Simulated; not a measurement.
# Collinear magnetic orders of GdCu2, part 2 of 2

Wanted: the moments of GdCu2 and the energy of each order that was tried.

Plane-wave spin-polarised DFT; first run at PBEsol with U = 7.8 eV on Gd f; each input names its own settings.

So far, largest site moment (μB): step 2 (start 1: ferro ++) 7.13; step 3 (run 2 (antiferro +−)) 7.10.

In doubt: couplings from runs with rigid moments are approximate, which bears on exchange couplings and what follows from them.

### Step 6. Order 5, typed as antiferro q=(0,0,1/2) +−+−

Level of this step: PBEsol with U = 7.8 eV on Gd f; plane-wave spin-polarised DFT, collinear, default PAW files, self-consistent single point.

This order needs a doubled cell of 12 atoms.

input.yaml

```yaml
crystal:
  lattice:
    - [-2.151724835, 3.4411569652, 3.6366622102]
    - [2.151724835, -3.4411569652, 3.6366622102]
    - [4.30344967, 6.8823139304, -7.2733244204]
  atoms:
    - { symbol: Gd, position: [0.7066358, 0.9566358, 0.375], spin: 7.0 }
    - { symbol: Gd, position: [0.7066358, 0.9566358, 0.875], spin: -7.0 }
    - { symbol: Gd, position: [0.2933642, 0.0433642, 0.125], spin: 7.0 }
    - { symbol: Gd, position: [0.2933642, 0.0433642, 0.625], spin: -7.0 }
    - { symbol: Cu, position: [0.88900312, 0.33500907, 0.276997025] }
    - { symbol: Cu, position: [0.88900312, 0.33500907, 0.776997025] }
    - { symbol: Cu, position: [0.11099688, 0.66499093, 0.223002975] }
    - { symbol: Cu, position: [0.11099688, 0.66499093, 0.723002975] }
    - { symbol: Cu, position: [0.71898498, 0.66499093, 0.026997025] }
    - { symbol: Cu, position: [0.71898498, 0.66499093, 0.526997025] }
    - { symbol: Cu, position: [0.28101502, 0.33500907, 0.473002975] }
    - { symbol: Cu, position: [0.28101502, 0.33500907, 0.973002975] }
magnetization:
  spin_polarized: true
kpoints:
  mp_grid: { grid: [10, 10, 5] }
hamiltonian:
  xc: pbesol
  hubbard:
    sites: [{ species: Gd, l: f, u_eff: 7.8 }]
    projectors: ortho-atomic
scf:
  occupations: { method: fermi_dirac, width: 0.1 }
  lower_state_search: "off"
checkpoint:
  write: ground.run
  compress: false
  write_wavefunctions: false
  write_every: 100000
```

Command:

```bash
$ dft run input.yaml --threads 4 --pin off --max-ram 8192MiB --backend cpu --events-out ev --progress --plain --runs-dir out
```

Numbers of over 12 decimals in the logs are rounded to 6 here.

The program printed:

```text
Engine: dft, aarch64-unknown-linux-gnu
Pseudopotentials: kind: paw
Pseudopotential: Gd, paw, valence charge 18, recommended cutoff 420 eV (normal), Gd.paw
Pseudopotential: Cu, paw, valence charge 19, recommended cutoff 420 eV (normal), Cu.paw
Functional definition: PBEsol
  exchange = pbesol_x
  correlation = pbesol_c
Error: memory limit exceeded: the `scf loop` phase needs 8.34 GiB against the run's memory maximum of 8.00 GiB; largest carriers: wavefunctions 4.81 GiB, hubbard atomic tables 2.34 GiB, non-local projections 0.47 GiB, unmodelled-tail allowance 0.36 GiB, ion tables 0.07 GiB; non-local projections is the array of inner products of the pseudopotential's projectors with the orbitals, which an SCF loop keeps beside the or [...]
with nothing else changed it takes a maximum of at least 8.34 GiB, with nothing to spare, and 9.18 GiB leaves up to a tenth: --max-ram 9.18GiB where that set the maximum, else more of the term that did, and with no share typed, where 9.18 GiB is over 0.88 of the host's memory or its container's limit, a share of 0.88 or more that holds the maximum too (--max-ram-frac F), where one does; The budget is ten elevenths of [...]
```

Elapsed: 19 s, on 4 threads of Arm Neoverse V1, shared host; peak memory 2.7 GiB.

The run ended with an error.

The program's message: “Error: memory limit exceeded: the `scf loop` phase needs 8.34 GiB against the run's memory maximum of 8.00 GiB; largest carriers: wavefunctions 4.81 GiB, hubbard atomic tables 2.34 GiB, non-local proj …”

The program's reason: memory limit exceeded: the `scf loop` phase needs 8.34 GiB against the run's memory maximum of 8.00 GiB.

### Step 7. Order 6, typed as antiferro q=(1/2,1/2,1/2) +−+−

A self-consistent run from these starting moments shows which magnetic state they lead to.

The cell is doubled to 12 atoms to hold this order.

input.yaml, the sections that differ from step 6:

```yaml
crystal:
  lattice:
    - [-4.30344967, 6.8823139304, 7.2733244204]
    - [0.0, 0.0, 7.2733244204]
    - [0.0, 6.8823139304, 0.0]
  atoms:
    - { symbol: Gd, position: [0.5, 0.9566358, 0.75], spin: 7.0 }
    - { symbol: Gd, position: [0.0, 0.9566358, 0.75], spin: -7.0 }
    - { symbol: Gd, position: [0.0, 0.0433642, 0.25], spin: 7.0 }
    - { symbol: Gd, position: [0.5, 0.0433642, 0.25], spin: -7.0 }
    - { symbol: Cu, position: [0.0, 0.33500907, 0.55399405] }
    - { symbol: Cu, position: [0.5, 0.33500907, 0.55399405] }
    - { symbol: Cu, position: [0.5, 0.66499093, 0.44600595] }
    - { symbol: Cu, position: [0.0, 0.66499093, 0.44600595] }
    - { symbol: Cu, position: [0.0, 0.66499093, 0.05399405] }
    - { symbol: Cu, position: [0.5, 0.66499093, 0.05399405] }
    - { symbol: Cu, position: [0.5, 0.33500907, 0.94600595] }
    - { symbol: Cu, position: [0.0, 0.33500907, 0.94600595] }
kpoints:
  mp_grid: { grid: [5, 10, 10] }
# magnetization, hamiltonian, scf, checkpoint: as in step 6
```

The program printed:

```text
[...]
Free energy (F): -89623.982095 eV
[...]
Internal energy: -89623.740107 eV  (E = F + TS)
E sigma→0 (E₀):  -89623.861101 eV
Entropy (-TS):   -0.241988 eV (-20.166 meV/atom)
Fermi energy:    14.903402 eV
[...]
Occupation matrices written to <dir>
[key lines of the parts left out:]
SCF converged after 16 iterations
Magnetization: 0.0000 μB (112.0000 up, 112.0000 down)
```

It took 2.1 min on 4 threads; peak memory 4.8 GiB; 8.2 min of CPU time.

The run ends antiferromagnetic, with moments up to 7.10 μB, 2.67 meV an atom above the first run in free energy.

### Step 8. Energies of the orders

Lowest of the starts tried; no proof of the ground state. Ranking, by row:

| typed order | final state | order kept | energy over the lowest (meV an atom) | energy (meV a magnetic atom) | largest moment (μB) | net moment (μB a cell) | atoms |
| --- | --- | --- | --- | --- | --- | --- | --- |
| ferro ++ | ferromagnetic | yes | 0 | 0 | 7.13 | 14.84 | 6 |
| antiferro q=(1/2,1/2,1/2) +-+- | antiferromagnetic | yes | 2.665 | 7.995 | 7.102 | 0 | 12 |
| antiferro +- | antiferromagnetic | yes | 2.804 | 8.413 | 7.1 | 0 | 6 |

### Step 9. Check by the couplings

Couplings from a run on the lowest state (rigid moments), for some of the shells:

| pair | distance (Å) | mean J (meV) | range within the shell (meV) |
| --- | --- | --- | --- |
| Gd–Gd | 3.50 | 1.27 | 0 |
| Gd–Gd | 3.70 | 0.709 | 0 |
| Gd–Gd | 4.30 | -0.0674 | 0 |
| Gd–Gd | 4.78 | -0.0264 | 0 |
| Gd–Gd | 5.45 | 0.247 | 0 |
| Gd–Gd | 5.55 | 0.321 | 0 |
| Gd–Gd | 6.88 | 0.245 | 0 |
| Gd–Gd | 7.12 | 0.215 | 0 |
| Gd–Gd | 7.27 | 0.170 | 0 |
| Gd–Gd | 7.48 | -0.290 | 0 |
| Gd–Gd | 7.74 | 0.402 | 0 |
| Gd–Gd | 8.62 | 0.268 | 0 |

With E = −Σ J e·e over ordered pairs, summed pair by pair out to 11.74 Å, the orders cost (meV a magnetic atom):

| typed order | self-consistent | from the couplings |
| --- | --- | --- |
| ferro ++ | 0.0 | 0.0 |
| antiferro q=(1/2,1/2,1/2) +-+- | 8.0 | 10.3 |
| antiferro +- | 8.4 | 11.4 |

### Step 10. Outcome

| Property | Result |
| --- | --- |
| lowest state found | ferromagnetic (typed ferro ++) |
| largest site moment in that state | 7.13 μB |
| net moment a cell in that state | 14.8 μB |
| next state | antiferromagnetic, 8.00 meV a magnetic atom higher |

What this shows: Of the runs that finished, the ferromagnetic state from the start «ferro ++» lies lowest, with moments up to 7.13 μB, 8.0 meV a magnetic atom below the next, an antiferromagnetic state. The moments on Gd change by no more than 1 % between the orders, so they keep their size. The couplings rank the orders as the self-consistent runs do; the largest miss is 2.96 meV, on an order at 8.41 meV. Not in the ranking, since the run did not finish: «antiferro q=(0,1/2,0) +−−+», «antiferro q=(0,1/2,0) +−+−» and «antiferro q=(0,0,1/2) +−+−». These are free energies at a smearing of 0.1 eV.

To bear in mind: Only free energies at a smearing of 0.1 eV are compared; with states at the Fermi level the differences shift at zero width. Only the starts of this study were tried, which is no proof of the ground state: further patterns and wavevectors are not in the ranking. The cell is a computed entry of a database, at its computed volume; whether it is the phase that this substance takes at low temperature was not checked, so the results belong to this structure alone. The program's own search for lower states was off in the run that this rests on. The 4f shell is half filled, so it carries no orbital moment to first order.

[Logs and program files are shortened in this print: banners, set-up blocks, solver, clock and traceback lines can be left out without a mark of their own.]

[Logs are printed without paths, hosts, clocks, repeated set-up lines and the standing remarks that a program may print on its own settings, such as how far it seeks lower states.]

[Hosts, paths, dates, database ids (printed as entryN), source tags and the programs' standing remarks are cut or masked in the printed files.]

[Where a cell is said to come from a database of computed structures, the database is the Materials Project.]
